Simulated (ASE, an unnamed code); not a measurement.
# Structural relaxation of H16C6Br2N2O (Pca2_1) (108 atoms)

How does H16C6Br2N2O (Pca2_1) (108 atoms) relax, and what do bonds, charges and levels look like afterwards?

Program: the unnamed code. Level of theory: Kohn-Sham DFT, PBEsol, PAW (set soft_2), plane waves. Results are calculated unless marked as measured.

### Step 1. Set-up

The cell holds 108 atoms: 64 H, 24 C, 8 Br, 8 N and 4 O. Cell: a = 12.383 Å, b = 8.319 Å, c = 9.881 Å, α = 90.0°, β = 90.0°, γ = 90.0°. It derives from H16C6Br2N2O (Pca2_1), repeated 1×1×1. H16C6Br2N2O, space group Pca2_1, structure from the Crystallography Open Database, 1 x 1 x 1 conventional cells; every coordinate displaced by a Gaussian of 0.02 Å.

Before any run, some limits are plain. The functional has no dispersion term, which matters for the binding between molecules or layers. Only the Γ point is sampled, in a cell whose shortest periodic width is 8 Å.

### Step 2. Single point at the start

A single point comes first, to see the forces before anything moves.

input.yaml reads:

```yaml
crystal:
  lattice:
    - [12.3828, 0.0, 0.0]
    - [0.0, 8.3185, 0.0]
    - [0.0, 0.0, 9.8806]
  atoms:
    - { symbol: H, position: [0.21189, 0.73807, 0.19148] }
    - { symbol: H, position: [0.79009, 0.26395, 0.69004] }
    - { symbol: H, position: [0.71337, 0.27015, 0.19256] }
    - { symbol: H, position: [0.28706, 0.73703, 0.69341] }
    [... 98 atom lines left out ...]
    - { symbol: "N", position: [0.54099, 0.05418, 0.53654] }
    - { symbol: "N", position: [0.45944, 0.94963, 0.0348] }
    - { symbol: O, position: [0.0922, 0.87867, 0.24672] }
    - { symbol: O, position: [0.90636, 0.12438, 0.74298] }
    - { symbol: O, position: [0.59278, 0.12767, 0.24173] }
    - { symbol: O, position: [0.40755, 0.87366, 0.74311] }
kpoints:
  mp_grid: { grid: [1, 1, 1] }
hamiltonian:
  xc: pbesol
scf:
  occupations: { method: fixed }
output:
  forces: true
  stress: true
  populations: true
  dos:
    method: { smearing: { sigma: 0.1 } }
    de: 0.1
    projected: { site_lists: { Br: [Br], C: [C], H: [H], "N": ["N"], O: [O] } }
  eigenvalues: true
```

Started as:

```
> dft run input.yaml --threads 4 --pin off --max-ram 8192MiB --backend cpu --events-out ev --progress --plain --runs-dir out
```

It took 9.6 s on 4 threads of Arm Neoverse V2, shared host; peak memory 1.1 GiB; 35 s of CPU time.

The run gave:

```
free energy                                      : -34085.7642 eV
free energy per atom                             : -315.6089 eV/atom
SCF cycles                                       : 9
pressure                                         : 17.39 GPa
r.m.s. force component                           : 3.334 eV/Å
longest force                                    : 12.38 eV/Å
Fermi energy                                     : 1.134 eV
gap (highest filled to lowest empty level) : 4.817 eV
spilling of the projection                       : 0.01266
```

The r.m.s. force component of 3.3 eV/Å and the pressure of 17 GPa set the starting point.

Length of the force by element:

```csv
element,coordination,atoms,mean length of the force (eV/Å),spread,least,most
Br,all,8,0.105,0.0449,0.069,0.191
C,all,24,5.79,1.55,2.88,9.06
H,all,64,5.51,1.72,2.28,11.6
N,all,8,8.36,2.06,4.58,12.4
O,all,4,1.94,0.263,1.53,2.26
```

### Step 3. Relaxation

The atoms are relaxed in the fixed cell, aiming at the force tolerance of the input.

input.yaml, the sections that differ from step 2:

```yaml
output:
  forces: true
relax:
  f_tol: 0.03
  max_steps: 200
# crystal, kpoints, hamiltonian, scf: as in step 2
```

Run time: 36 s. Hardware: 4 threads; peak memory 1.1 GiB.

Step by step:

```
step  energy less that of the first step (eV)  largest force component (eV/Å)
   1                                   0.0000                         11.2320
   2                                 -18.8739                          2.5658
   3                                 -20.9689                          1.2394
   4                                 -21.2105                          0.3045
   5                                 -21.2329                          0.1193
   6                                 -21.2557                          0.1644
   7                                 -21.2668                          0.0334
   8                                 -21.2695                          0.0113
   9                                 -21.2712                          0.0130
```

The atoms that moved most (Å):

```
atom      dx      dy      dz  length
 H29  -0.287  -0.068  -0.154   0.332
 H18   0.233   0.024  -0.202   0.310
 H19  -0.201   0.029  -0.197   0.283
 H30   0.232   0.072  -0.145   0.283
 H31  -0.221   0.070  -0.160   0.282
 H32   0.228  -0.037  -0.160   0.281
 H48   0.124  -0.198   0.144   0.275
 H20   0.183  -0.022  -0.199   0.271
```

The relaxation changed the energy by -197 meV/atom, and atoms moved by 0.17 Å r.m.s., 0.33 Å at most.

### Step 4. Local order after relaxation

Bonds before and after, by the cutoffs listed below:

```
pair  bonds before  bonds after  mean before (Å)  mean after (Å)  spread before (Å)  spread after (Å)
 H-C            48           48            0.990           1.104              0.024             0.002
 H-N            16           16            0.920           1.060              0.023             0.010
 C-C            12           12            1.525           1.513              0.027             0.003
 C-N            16           16            1.502           1.488              0.035             0.002
 C-O             8            8            1.419           1.420              0.036             0.000
```

Density 1.91 g/cm³, 9.424 Å³ an atom.

g(r), total and by pair (bins of 0.2 Å):

```csv
r (Å),total,H-H,H-C,H-Br,H-N,H-O,C-C
1.00,1.23,0.00,0.91,0.00,11.20,0.00,0.00
1.20,2.42,0.00,9.15,0.00,0.00,0.00,0.00
1.40,0.79,0.00,0.00,0.00,0.00,0.00,0.00
1.60,0.56,0.56,0.00,0.00,0.00,0.00,7.25
1.80,0.53,1.51,0.00,0.00,0.00,0.00,0.00
2.00,0.92,0.21,1.47,0.00,2.21,6.00,0.00
2.20,1.71,1.11,3.20,2.01,3.50,0.00,0.00
2.40,0.98,2.17,0.00,0.39,0.00,1.07,0.95
2.60,1.12,0.94,1.22,0.57,0.90,1.88,1.70
2.80,0.72,0.81,0.53,1.71,0.82,1.61,0.00
3.00,0.83,1.04,0.59,1.32,0.00,1.46,0.00
3.20,0.89,0.54,1.00,1.88,0.32,0.59,2.79
3.40,1.23,0.94,1.77,1.32,1.38,1.65,0.96
3.60,0.92,1.14,0.45,1.31,1.01,0.00,0.42
3.80,1.02,1.01,0.58,1.46,0.87,0.85,0.77
4.00,0.92,0.88,0.66,0.80,0.40,1.20,0.79
4.20,1.04,1.00,1.13,1.07,0.71,0.72,1.19
4.40,0.92,1.04,1.00,1.52,1.46,0.34,0.29
4.60,0.89,0.90,1.11,0.68,1.80,0.89,0.00
4.80,0.76,0.66,1.16,0.31,0.55,1.45,0.24
5.00,1.01,1.03,0.70,1.41,1.25,1.21,0.52
5.20,1.07,1.21,0.94,0.67,0.70,0.71,1.62
5.40,1.04,1.38,0.85,0.68,0.88,0.37,0.91
5.60,0.87,0.78,1.07,1.06,0.50,1.05,0.62
5.80,0.87,0.78,0.69,1.34,1.23,0.56,1.64
6.00,1.10,1.11,1.03,1.35,1.67,1.22,0.31
6.20,1.02,1.04,0.95,0.68,1.07,1.14,1.53
6.40,0.98,0.81,1.17,0.85,0.85,0.92,1.17
```

Bonds by pair of elements; cutoffs follow the first minimum of g(r), held within bounds set by covalent radii, and pairs that aren't listed don't count as bonded:

```csv
pair A-B,cutoff (Å),bonds,mean length (Å),spread (Å),shortest (Å),B about A,A about B
H-C,1.34,48,1.10,0.002,1.10,0.75,2
H-N,1.27,16,1.06,0.01,1.05,0.25,2
C-C,1.85,12,1.51,0.003,1.51,1,1
C-N,1.79,16,1.49,0.002,1.49,0.667,2
C-O,1.73,8,1.42,0,1.42,0.333,2
```

How many atoms have how many bonded neighbours:

```
element  mean  0   1  2   4
     Br     0  8   0  0   0
      C     4  0   0  0  24
      H     1  0  64  0   0
      N     4  0   0  0   8
      O     2  0   0  4   0
```

Bond angles, per cent of each kind in bins of 5°:

| angle (°) | C-C-H | H-C-N | C-N-H | H-C-H | C-C-N |
| --- | --- | --- | --- | --- | --- |
| 100–105 | 0.0 | 0.0 | 0.0 | 8.3 | 0.0 |
| 105–110 | 66.7 | 100.0 | 87.5 | 91.7 | 0.0 |
| 110–115 | 33.3 | 0.0 | 12.5 | 0.0 | 50.0 |
| 115–120 | 0.0 | 0.0 | 0.0 | 0.0 | 50.0 |

Bond angles (no mean is given where the spread exceeds 20°):

```csv
angle,count,mean (°),spread (°)
C-C-H,48,110,2.6
H-C-N,32,107,1.2
C-N-H,32,108,1.4
H-C-H,24,108,1.3
C-C-N,16,114,1.2
```

Rings of the network by King's shortest-path rule, up to 12 atoms, one path for each pair of neighbours; H, halogens, alkali and alkaline-earth atoms are left out, and the last column divides by all other atoms, bonded or not:

```
ring size (atoms)  rings  per network atom
                9      4             0.111
```

Counting bonds as in the table, all C atoms have 4, all H atoms have 1 and all N atoms have 4 bonded neighbours. The C-C-H angle averages 110° with a spread of 3°. All rings counted have 9 atoms.

### Step 5. Single point at the relaxed geometry

The electronic structure is read at the final geometry, in a run of its own.

input.yaml reads:

```yaml
crystal:
  lattice:
    - [12.3828, 0.0, 0.0]
    - [0.0, 8.3185, 0.0]
    - [0.0, 0.0, 9.8806]
  atoms:
    - { symbol: H, position: [0.22345, 0.7265, 0.19493] }
    - { symbol: H, position: [0.77653, 0.27378, 0.69483] }
    - { symbol: H, position: [0.72284, 0.27432, 0.1948] }
    - { symbol: H, position: [0.27632, 0.72703, 0.69504] }
    [... 98 atom lines left out ...]
    - { symbol: "N", position: [0.53472, 0.06126, 0.53799] }
    - { symbol: "N", position: [0.46609, 0.93934, 0.03751] }
    - { symbol: O, position: [0.09401, 0.87584, 0.24652] }
    - { symbol: O, position: [0.90597, 0.12447, 0.74637] }
    - { symbol: O, position: [0.59372, 0.12461, 0.24686] }
    - { symbol: O, position: [0.40583, 0.87624, 0.74656] }
kpoints:
  mp_grid: { grid: [1, 1, 1] }
hamiltonian:
  xc: pbesol
scf:
  occupations: { method: fixed }
output:
  forces: true
  stress: true
  populations: true
  dos:
    method: { smearing: { sigma: 0.15 } }
    de: 0.1
    projected: { site_lists: { Br: [Br], C: [C], H: [H], "N": ["N"], O: [O] } }
  eigenvalues: true
  write_density: true
  write_potential: true
  volumetric_format: npy
```

It took 10 s on 4 threads; peak memory 1.1 GiB.

The run gave:

| Property | Result |
| --- | --- |
| free energy | -34107.0353 eV |
| free energy per atom | -315.8059 eV/atom |
| SCF cycles | 9 |
| pressure | 0.06204 GPa |
| r.m.s. force component | 0.00335 eV/Å |
| longest force | 0.01474 eV/Å |
| Fermi energy | 0.9668 eV |
| gap (highest filled to lowest empty level) | 4.807 eV |
| spilling of the projection | 0.01016 |

Löwdin charges by element (they lack the spilled electrons, 0.026 e an atom on average):

```csv
element,coordination,atoms,mean charge (e),spread,least,most
Br,all,8,-0.619,0.0549,-0.674,-0.563
C,all,24,-0.159,0.0543,-0.203,-0.0808
H,all,64,0.226,0.0454,0.178,0.323
N,all,8,-0.179,0.0111,-0.190,-0.168
O,all,4,-0.348,1.0e-4,-0.348,-0.348
```

States in the cell by windows of 1 eV, zero at the Fermi level; the larger projections on atomic orbitals stand beside the total:

```
from (eV)  to (eV)  total   C p  H s  Br p  N p  O p  C s
      -14      -13    9.2   0.7  1.5   0.0  0.7  0.7  3.9
      -13      -12   20.4   1.6  2.4   0.0  0.9  0.0  2.7
      -12      -11    9.7   1.3  1.4   0.0  1.6  0.9  2.7
      -11      -10    6.2   1.2  1.5   0.0  1.3  0.3  1.3
      -10       -9    9.9   2.5  2.4   0.0  2.1  0.3  2.0
       -9       -8   15.4   3.5  3.2   0.2  7.3  0.3  0.4
       -8       -7   23.1  10.7  4.0   0.1  5.4  1.5  0.7
       -7       -6   10.8   5.2  2.2   0.0  2.0  0.9  0.3
       -6       -5   22.7   9.9  4.7   0.2  3.5  3.4  0.6
       -5       -4   31.7  18.2  9.5   0.4  2.2  0.7  0.3
       -4       -3   18.1   9.5  5.9   0.5  1.6  0.3  0.1
       -3       -2   14.1   4.5  4.1   0.8  0.2  3.8  0.0
       -2       -1   11.0   0.8  0.7   6.5  0.3  2.5  0.1
       -1        0   41.3   2.2  1.0  33.3  1.1  3.0  0.2
        0        1    3.6   0.1  0.0   3.4  0.0  0.1  0.0
        1        4    0.0   0.0  0.0   0.0  0.0  0.0  0.0
        4        5    2.0   0.3  0.9   0.0  0.0  0.0  0.2
```

With fixed occupations the program's Fermi level is the highest filled level; weight inside the gap is the broadening of levels at its edges.

Between -22 and -14 eV lie 33 more states.

The levels nearest the highest filled one (over half full), pooled over k-points and spins:

| level less the highest filled one (eV) | occupation |
| --- | --- |
| -0.159 | 2 |
| -0.125 | 2 |
| -0.0471 | 2 |
| -0.0353 | 2 |
| -0.0311 | 2 |
| 0 | 2 |
| 4.81 | 0 |
| 5.26 | 0 |
| 5.37 | 0 |
| 5.66 | 0 |
| 5.73 | 0 |
| 5.84 | 0 |

Mean Löwdin charges: Br -0.62, C -0.16, H +0.23, N -0.18, O -0.35 e (they miss 1.0 % of the electrons, so they add up to more than the cell's charge). The largest share in the top eV of filled states is Br p (82 % of the projected weight), and in the lowest eV of empty states H s (49 % of the projected weight).

### Step 6. Outcome

```yaml
energy_change_in_the_relaxation: -197 meV/atom
r_m_s_displacement: 0.167 Å
largest_displacement: 0.332 Å
free_energy_per_atom: -315.8059 eV/atom
density: 1.906 g/cm³
pressure: 0.06204 GPa
r_m_s_force_component: 0.00335 eV/Å
spacing_of_highest_filled_and_lowest_empty_level: 4.807 eV
wall_time_of_the_3_dft_runs: 55 s
```

In words: Relaxation lowers the energy by 197 meV/atom and moves atoms by 0.17 Å r.m.s.; the r.m.s. force component goes from 3.3 to 0.0034 eV/Å, the pressure goes from 17 to 0.062 GPa, and the gap from 4.82 to 4.81 eV. By the final cutoffs no bond was broken or made. First to last step the energy falls by 21.271 eV; the largest move, 0.33 Å, is that of H29. The H-N bonds go from 0.920 Å (spread 0.023) to 1.060 Å (spread 0.010). Counting bonds as in the table, all C atoms have 4, all H atoms have 1 and all N atoms have 4 bonded neighbours. Filled and empty levels are parted by 4.81 eV at Γ alone; the mesh holds the band edges only if they fold onto it, so the gap at this level can be narrower or closed, while semilocal functionals tend to narrow gaps against experiment.

Caveats: Forces of over 1 eV/Å at the start, largest on N, show that the listed positions lie far from a minimum at this level.

[Logs are printed without paths, hosts, clocks, repeated set-up lines and the standing remarks that a program may print on its own settings, such as how far it seeks lower states.]

[Hosts, paths, dates, database ids (printed as entryN), source tags and the programs' standing remarks are cut or masked in the printed files.]
